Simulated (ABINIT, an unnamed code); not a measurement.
**HgS (Cinnabar): one start, several treatments of the self-energy**

Wanted: the gap of HgS (Cinnabar) under several approximations, with cost.

Program: ABINIT 10.8.3. Level of theory: PBE and many-body steps on it, plane waves. Results are calculated unless marked as measured.

### Step 1. The structure

Symmetry: P3_221, No. 154, trigonal system. The conventional cell has a = 4.145 Å, b = 4.145 Å, c = 9.496 Å, α = 90.00°, β = 90.00°, γ = 120.00°. Hg has 2 S at 2.37 Å nearest. Nearest to S lie 2 Hg at 2.37 Å. Farther neighbours and most contacts between anions are not listed.

The cell and positions come from the Crystallography Open Database and are kept as given unless a step says otherwise. Spin-orbit coupling is left out unless a step names it.

### Step 2. Empty states on the mesh, 3×3×2 mesh, 506 bands

This step: ABINIT 10.8.3; DFT, PBE, plane waves, norm-conserving pseudopotentials.

The sums over transitions need many empty states on a uniform mesh; this step solves for them.

Input file run.abi:

```
acell 3*1.0 Angstrom
rprim 
  4.145000000008 -0.000000000002 0.000000000000
  -2.072500000002 3.589675298694 0.000000000000
  0.000000000000 0.000000000000 9.496000000000
ntypat 2
znucl 80 16
natom 6
typat 1 1 1 2 2 2
xred 
  0.719800000000 0.000000000000 0.666666666667
  0.000000000000 0.719800000000 0.333333333333
  0.280200000000 0.280200000000 0.000000000000
  0.488900000000 0.000000000000 0.166666666667
  0.000000000000 0.488900000000 0.833333333333
  0.511100000000 0.511100000000 0.500000000000
pp_dirpath "pseudos"
pseudos "Hg.upf, S.upf"
ecut 29
ngkpt 3 3 2
nshiftk 1
shiftk 0 0 0
kptopt 1
chksymbreak 0
iscf -2
irdden 1
istwfk *1
nband 506
nbdbuf 46
tolwfr 1e-09
nstep 60
prtvol 0
indata_prefix "in"
outdata_prefix "out"
tmpdata_prefix "tmp"
```

Started as:

```console
$ OMP_NUM_THREADS=1 mpirun -n 8 abinit run.abi > log
```

Numbers of over 12 decimals in the logs are rounded to 6 here.

The log of the run:

```text
.Version 10.8.3 of ABINIT. v10.8.2 released Aug 2026.

 Symmetries : space group P3_2 2 1 (#154); Bravais hP (primitive hexag.)
[... echo of the input left out ...]
== DATASET  1 ==================================================================
-   mpi_nproc: 8, omp_nthreads: 1 (-1 if OMP is not activated)
-    --> not optimal distribution: autoparal keyword recommended in input file <--

--- !DatasetInfo
iteration_state: {dtset: 1, }
dimensions: {natom: 6, nkpt: 6, mband: 506, nsppol: 1, nspinor: 1, nspden: 1, mpw: 7195, }
cutoff_energies: {ecut:  29.0, pawecutdg:  -1.0, }
[...]
4.47357    4.47357    4.49967    4.50285    4.50949    4.50953    4.51933    4.53512
   4.55020    4.55068    4.55802    4.55878    4.57137    4.57281    4.57646    4.58954
   4.60453    4.60634
 prteigrs : prtvol=0 or 1, do not print more k-points.

== END DATASET(S) ==============================================================
================================================================================

 -outvars: echo values of variables after computation  --------
            nband         506
             nkpt           6
          spgroup         154
 [... the other variables as echoed above ...]

 Calculation completed.
```

Elapsed: 4.6 min, on 8 MPI ranks of Arm Neoverse V2, shared host; peak memory 0.97 GiB; 36 min of CPU time.

Numbers from this step:

```
gap                                                           : 1.441 eV
k of the valence top                                          : 0, 0, 0
k of the conduction bottom                                    : 0, 0, 0
least direct gap                                              : 1.441 eV
k points computed                                             : 6
lowest point of the top converged band, above the valence top : 110.6524 eV
```

On this mesh the gap is 1.441 eV.

The density comes from a self-consistent run that is not shown.

### Step 3. Screening, 3×3×2 mesh, 211 bands, screening to 141.5 eV

The RPA dielectric matrix is built and inverted for each q.

This step: RPA screening on PBE, plane waves, norm-conserving pseudopotentials.

Edit run.abi of step 2 so:

```diff
@@ -24,10 +24,11 @@
 chksymbreak 0
-iscf -2
-irdden 1
 istwfk *1
-nband 506
-nbdbuf 46
-tolwfr 1e-09
-nstep 60
-prtvol 0
+occopt 1
+irdwfk 1
+optdriver 3
+nband 211
+ecuteps 5.2
+inclvkb 2
+awtr 1
+symchi 1
 indata_prefix "in"
```

The log of the run:

```text
.Version 10.8.3 of ABINIT. v10.8.2 released Aug 2026.

 Symmetries : space group P3_2 2 1 (#154); Bravais hP (primitive hexag.)
[... echo of the input left out ...]
== DATASET  1 ==================================================================
-   mpi_nproc: 8, omp_nthreads: 1 (-1 if OMP is not activated)

--- !DatasetInfo
iteration_state: {dtset: 1, }
dimensions: {natom: 6, nkpt: 6, mband: 211, nsppol: 1, nspinor: 1, nspden: 1, mpw: 7195, }
cutoff_energies: {ecut:  29.0, pawecutdg:  -1.0, }
electrons: {nelect:   7.80000000E+01, charge:   0.00000000E+00, occopt:   1.00000000E+00, tsmear:   1.00000000E-02, }

 SCREENING: Calculation of the susceptibility and dielectric matrices

 Based on a program developped by R.W. Godby, V. Olevano, G. Onida, and L. Reining.
 Incorporated in ABINIT by V. Olevano, G.-M. Rignanese, and M. Torrent.
.Using double precision arithmetic ; gwpc =  8

[... cell and pseudopotentials left out ...]
--------------------------------------------------------------------------------

 ==== K-mesh for the wavefunctions ====
 Number of points in the irreducible wedge :     6
[... list of points left out ...]
 Together with  6 symmetry operations and time-reversal symmetry
 yields    18 points in the full Brillouin Zone.

 ==== Q-mesh for the screening function ====
 Number of points in the irreducible wedge :     6
[... list of points left out ...]
 Together with  6 symmetry operations and time-reversal symmetry
 yields    18 points in the full Brillouin Zone.

 setmesh: FFT mesh size selected  =    27x   27x   72
          total number of points  =        52488

 vcoul_init : cutoff-mode = AUXILIARY_FUNCTION
 q-points for optical limit:   1
     1)      0.000010    0.000020    0.000030

- screening: taking advantage of time-reversal symmetry
- Maximum band index for partially occupied states nbvw = 39
- Remaining bands to be divided among processors   nbcw = 172
- Number of bands treated by each node ~21

 Number of electrons calculated from density =   78.0000; Expected =   78.0000
 average of density, n =  0.081805
 r_s =    1.4290
 omega_plasma =   27.5895 [eV]

 calculating chi0 at frequencies [eV] :
  1    0.000000E+00    0.000000E+00
  2    0.000000E+00    2.758954E+01

--------------------------------------------------------------------------------
  q-point number  1        q = ( 0.000000, 0.000000, 0.000000) [r.l.u.]
--------------------------------------------------------------------------------
[... chi0 elements left out ...]
 For q-point:  0.000010 0.000020 0.000030
  dielectric constant =   8.5200
  dielectric constant without local fields =   9.9005

  Average fulfillment of the sum rule on Im[epsilon] for q-point    1 :     70.12  [%]
[... wings left out ...]
  q-point number  2        q = ( 0.333333, 0.000000, 0.000000) [r.l.u.]
--------------------------------------------------------------------------------
[... chi0 elements left out ...]
  Average fulfillment of the sum rule on Im[epsilon] for q-point    2 :     71.57  [%]

 [... 4 further q-points ...]
```

It took 1.8 min on 8 MPI ranks; peak memory 3.9 GiB; 14 min of CPU time.

This step gave:

| Quantity | Value |
| --- | --- |
| ε∞ with local fields, on this mesh, along the program's q direction | 8.52 |
| the same without local fields | 9.900 |
| plasma frequency | 27.59 eV |
| plane waves in the screening matrix | 493 |

Local fields lower ε∞ by 14 %. On a Γ-centred mesh this coarse the value itself is usually too large, while a short band sum pulls it down.

### Step 4. G0W0, Godby-Needs plasmon pole

The self-energy is evaluated for the states that the input lists, and the levels follow from it, in one-shot runs by the linearised quasiparticle equation.

This step: G0W0 on PBE, plane waves, norm-conserving pseudopotentials.

Edit run.abi of step 3 so:

```diff
@@ -27,8 +27,15 @@
 irdwfk 1
-optdriver 3
+optdriver 4
 nband 211
+gwcalctyp 0
+ecutsigx 29
+symsigma 1
+nkptgw 1
+kptgw 
+  0.0000000000 0.0000000000 0.0000000000
+bdgw 
+  38 42
 ecuteps 5.2
-inclvkb 2
-awtr 1
-symchi 1
+irdscr 1
+ppmodel 1
 indata_prefix "in"
```

The log of the run:

```text
.Version 10.8.3 of ABINIT. v10.8.2 released Aug 2026.

 Symmetries : space group P3_2 2 1 (#154); Bravais hP (primitive hexag.)
[... echo of the input left out ...]
== DATASET  1 ==================================================================
-   mpi_nproc: 8, omp_nthreads: 1 (-1 if OMP is not activated)

--- !DatasetInfo
iteration_state: {dtset: 1, }
dimensions: {natom: 6, nkpt: 6, mband: 211, nsppol: 1, nspinor: 1, nspden: 1, mpw: 7195, }
cutoff_energies: {ecut:  29.0, pawecutdg:  -1.0, }
electrons: {nelect:   7.80000000E+01, charge:   0.00000000E+00, occopt:   1.00000000E+00, tsmear:   1.00000000E-02, }

 SIGMA: Calculation of the GW corrections

 Based on a program developped by R.W. Godby, V. Olevano, G. Onida, and L. Reining.
 Incorporated in ABINIT by V. Olevano, G.-M. Rignanese, and M. Torrent.
.Using double precision arithmetic ; gwpc =  8

[... cell and pseudopotentials left out ...]
--------------------------------------------------------------------------------

 ==== K-mesh for the wavefunctions ====
 Number of points in the irreducible wedge :     6
[... list of points left out ...]
 Together with  6 symmetry operations and time-reversal symmetry
 yields    18 points in the full Brillouin Zone.

 ==== Q-mesh for screening function ====
 Number of points in the irreducible wedge :     6
[... list of points left out ...]
 Together with  6 symmetry operations and time-reversal symmetry
 yields    18 points in the full Brillouin Zone.

 vcoul_init : cutoff-mode = AUXILIARY_FUNCTION
 q-points for optical limit:   1
     1)      0.000010    0.000020    0.000030
 setmesh: FFT mesh size selected  =    36x   36x   90
          total number of points  =       116640

 Number of electrons calculated from density =   78.0000; Expected =   78.0000
 average of density, n =  0.081805
 r_s =    1.4290
 omega_plasma =   27.5895 [eV]

 === KS Band Gaps ===
  >>>> For spin  1
   Minimum direct gap =   1.4408 [eV], located at k-point      :   0.0000  0.0000  0.0000
   Fundamental gap    =   1.4408 [eV], Top of valence bands at :   0.0000  0.0000  0.0000
                                       Bottom of conduction at :   0.0000  0.0000  0.0000
 SIGMA fundamental parameters:
 PLASMON POLE MODEL  1
 number of plane-waves for SigmaX                 7195
 number of plane-waves for SigmaC and W            493
 number of plane-waves for wavefunctions          7195
 number of bands                                   211
 number of independent spin polarizations            1
 number of spinorial components                      1
 number of k-points in IBZ                           6
 number of q-points in IBZ                           6
 number of symmetry operations                       6
 number of k-points in BZ                           18
 number of q-points in BZ                           18
 number of frequencies for dSigma/dE                 9
 frequency step for dSigma/dE [eV]                0.25
 number of omega for Sigma on real axis              0
 max omega for Sigma on real axis  [eV]           0.00
 zcut for avoiding poles [eV]                     0.10

 EPSILON^-1 parameters (SCR file):
 dimension of the eps^-1 matrix on file            493
 dimension of the eps^-1 matrix used               493
 number of plane-waves for wavefunctions          7195
 number of bands                                   211
 number of q-points in IBZ                           6
 number of frequencies                               2
 number of real frequencies                          1
 number of imag frequencies                          1

 matrix elements of self-energy operator (all in [eV])

 Perturbative Calculation

--- !SelfEnergy_ee
iteration_state: {dtset: 1, }
kpoint     : [   0.000,    0.000,    0.000, ]
spin       : 1
KS_gap     :    1.441
QP_gap     :    2.303
Delta_QP_KS:    0.862
data: !SigmaeeData |
     Band     E0 <VxcDFT>   SigX SigC(E0)      Z dSigC/dE  Sig(E)    E-E0       E
       38   5.528 -14.925 -17.528   2.276   0.789  -0.267 -15.183  -0.258   5.270
       39   5.528 -14.925 -17.528   2.276   0.789  -0.267 -15.183  -0.258   5.270
       40   6.969 -14.971 -11.802  -2.419   0.806  -0.240 -14.366   0.605   7.574
       41   8.914 -11.785  -7.668  -3.507   0.818  -0.222 -11.286   0.500   9.413
       42   8.914 -11.785  -7.668  -3.507   0.818  -0.222 -11.286   0.500   9.413

== END DATASET(S) ==============================================================
================================================================================

 -outvars: echo values of variables after computation  --------
           etotal      0.0000000000E+00
            nband         211
             nkpt           6
          spgroup         154
 [... the other variables as echoed above ...]

 Calculation completed.
```

The job ended after 11 s (8 MPI ranks; peak memory 2.4 GiB).

Numbers from this step:

| Quantity | Value |
| --- | --- |
| G0W0 gap on the points computed | 2.304 eV |
| starting gap on the mesh | 1.441 eV |
| k of the valence top | 0, 0, 0 |
| k of the conduction bottom | 0, 0, 0 |
| Z at the valence top | 0.789 |
| Z at the conduction bottom | 0.806 |
| least direct G0W0 gap on the computed points | 2.304 eV |

The gap on the mesh goes from 1.44 eV to 2.30 eV, a correction of +0.86 eV.

### Step 5. G0W0, Engel-Farid plasmon pole

Edit run.abi of step 4 so:

```diff
@@ -39,3 +39,3 @@
 irdscr 1
-ppmodel 1
+ppmodel 4
 indata_prefix "in"
```

The log of the run:

```text
.Version 10.8.3 of ABINIT. v10.8.2 released Aug 2026.

 Symmetries : space group P3_2 2 1 (#154); Bravais hP (primitive hexag.)
[... echo of the input left out ...]
== DATASET  1 ==================================================================
-   mpi_nproc: 8, omp_nthreads: 1 (-1 if OMP is not activated)

--- !DatasetInfo
iteration_state: {dtset: 1, }
dimensions: {natom: 6, nkpt: 6, mband: 211, nsppol: 1, nspinor: 1, nspden: 1, mpw: 7195, }
cutoff_energies: {ecut:  29.0, pawecutdg:  -1.0, }
electrons: {nelect:   7.80000000E+01, charge:   0.00000000E+00, occopt:   1.00000000E+00, tsmear:   1.00000000E-02, }

 SIGMA: Calculation of the GW corrections

 Based on a program developped by R.W. Godby, V. Olevano, G. Onida, and L. Reining.
 Incorporated in ABINIT by V. Olevano, G.-M. Rignanese, and M. Torrent.
.Using double precision arithmetic ; gwpc =  8

[... cell and pseudopotentials left out ...]
--------------------------------------------------------------------------------

 ==== K-mesh for the wavefunctions ====
 Number of points in the irreducible wedge :     6
[... list of points left out ...]
 Together with  6 symmetry operations and time-reversal symmetry
 yields    18 points in the full Brillouin Zone.

 ==== Q-mesh for screening function ====
 Number of points in the irreducible wedge :     6
[... list of points left out ...]
 Together with  6 symmetry operations and time-reversal symmetry
 yields    18 points in the full Brillouin Zone.

 vcoul_init : cutoff-mode = AUXILIARY_FUNCTION
 q-points for optical limit:   1
     1)      0.000010    0.000020    0.000030
 setmesh: FFT mesh size selected  =    36x   36x   90
          total number of points  =       116640

 Number of electrons calculated from density =   78.0000; Expected =   78.0000
[...]
number of q-points in IBZ                           6
 number of symmetry operations                       6
 number of k-points in BZ                           18
 number of q-points in BZ                           18
 number of frequencies for dSigma/dE                 9
 frequency step for dSigma/dE [eV]                0.25
 number of omega for Sigma on real axis              0
 max omega for Sigma on real axis  [eV]           0.00
 zcut for avoiding poles [eV]                     0.10

 EPSILON^-1 parameters (SCR file):
 dimension of the eps^-1 matrix on file            493
 dimension of the eps^-1 matrix used               493
 number of plane-waves for wavefunctions          7195
 number of bands                                   211
 number of q-points in IBZ                           6
 number of frequencies                               2
 number of real frequencies                          1
 number of imag frequencies                          1

 matrix elements of self-energy operator (all in [eV])

 Perturbative Calculation

--- !SelfEnergy_ee
iteration_state: {dtset: 1, }
kpoint     : [   0.000,    0.000,    0.000, ]
spin       : 1
KS_gap     :    1.441
QP_gap     :    2.328
Delta_QP_KS:    0.888
data: !SigmaeeData |
     Band     E0 <VxcDFT>   SigX SigC(E0)      Z dSigC/dE  Sig(E)    E-E0       E
       38   5.528 -14.925 -17.528   2.148   0.794  -0.260 -15.286  -0.360   5.168
       39   5.528 -14.925 -17.528   2.148   0.794  -0.260 -15.286  -0.360   5.168
       40   6.969 -14.971 -11.802  -2.521   0.813  -0.229 -14.444   0.527   7.496
       41   8.914 -11.785  -7.668  -3.609   0.824  -0.213 -11.367   0.419   9.332
       42   8.914 -11.785  -7.668  -3.609   0.824  -0.213 -11.367   0.419   9.332

== END DATASET(S) ==============================================================
================================================================================

 -outvars: echo values of variables after computation  --------
           etotal      0.0000000000E+00
            nband         211
             nkpt           6
          spgroup         154
 [... the other variables as echoed above ...]

 Calculation completed.
```

It took 9.6 s on 8 MPI ranks; peak memory 2.1 GiB.

Numbers from this step:

```yaml
g0w0_gap_on_the_points_computed: 2.328 eV
starting_gap_on_the_mesh: 1.441 eV
k_of_the_valence_top: 0, 0, 0
k_of_the_conduction_bottom: 0, 0, 0
z_at_the_valence_top: 0.794
z_at_the_conduction_bottom: 0.813
least_direct_g0w0_gap_on_the_computed_points: 2.328 eV
```

Against G0W0 in ABINIT (3×3×2 mesh, 211 bands, screening to 141.5 eV, Godby-Needs plasmon pole), the gap moves by +0.024 eV.

### Step 6. G0W0, von der Linden-Horsch plasmon pole

Edit run.abi of step 5 so:

```diff
@@ -39,3 +39,3 @@
 irdscr 1
-ppmodel 4
+ppmodel 3
 indata_prefix "in"
```

The log of the run:

```text
.Version 10.8.3 of ABINIT. v10.8.2 released Aug 2026.

 Symmetries : space group P3_2 2 1 (#154); Bravais hP (primitive hexag.)
[... echo of the input left out ...]
== DATASET  1 ==================================================================
-   mpi_nproc: 8, omp_nthreads: 1 (-1 if OMP is not activated)

--- !DatasetInfo
iteration_state: {dtset: 1, }
dimensions: {natom: 6, nkpt: 6, mband: 211, nsppol: 1, nspinor: 1, nspden: 1, mpw: 7195, }
cutoff_energies: {ecut:  29.0, pawecutdg:  -1.0, }
[...]
40   6.969 -14.971 -11.802  -2.702   0.860  -0.163 -14.569   0.402   7.371
       41   8.914 -11.785  -7.668  -3.837   0.872  -0.147 -11.541   0.244   9.158
       42   8.914 -11.785  -7.668  -3.837   0.872  -0.147 -11.541   0.244   9.158

== END DATASET(S) ==============================================================
================================================================================

 -outvars: echo values of variables after computation  --------
           etotal      0.0000000000E+00
            nband         211
             nkpt           6
          spgroup         154
 [... the other variables as echoed above ...]

 Calculation completed.
```

Wall time 9.5 s (8 MPI ranks); peak memory 2.2 GiB; 75 s of CPU time.

This step gave:

```
G0W0 gap on the points computed              : 2.416 eV
starting gap on the mesh                     : 1.441 eV
k of the valence top                         : 0, 0, 0
k of the conduction bottom                   : 0, 0, 0
least direct G0W0 gap on the computed points : 2.416 eV
```

Against G0W0 in ABINIT (3×3×2 mesh, 211 bands, screening to 141.5 eV, Godby-Needs plasmon pole), the gap moves by +0.112 eV.

(Part 1 of 2 ends here.)

[Paths, hosts, dates, memory and timing lines, banners, echoed tables and standing remarks are left out of the program output.]

[Logs are printed without paths, hosts, clocks, repeated set-up lines and the standing remarks that a program may print on its own settings, such as how far it seeks lower states.]

[Runs of the session that timed out or met a known fault of the program may be left out.]

[Hosts, paths, dates, database ids (printed as entryN), source tags and the programs' standing remarks are cut or masked in the printed files.]

[G0W0 gaps are taken among the corrected bands and points alone; a level outside them can change the order at an edge.]

[Where the unnamed code stands beside ABINIT at settings called matched, ABINIT's density can come from a denser mesh and the files from another edition; pairs whose starting gaps differed by over 0.03 eV were left out, so agreement reads better than it is.]
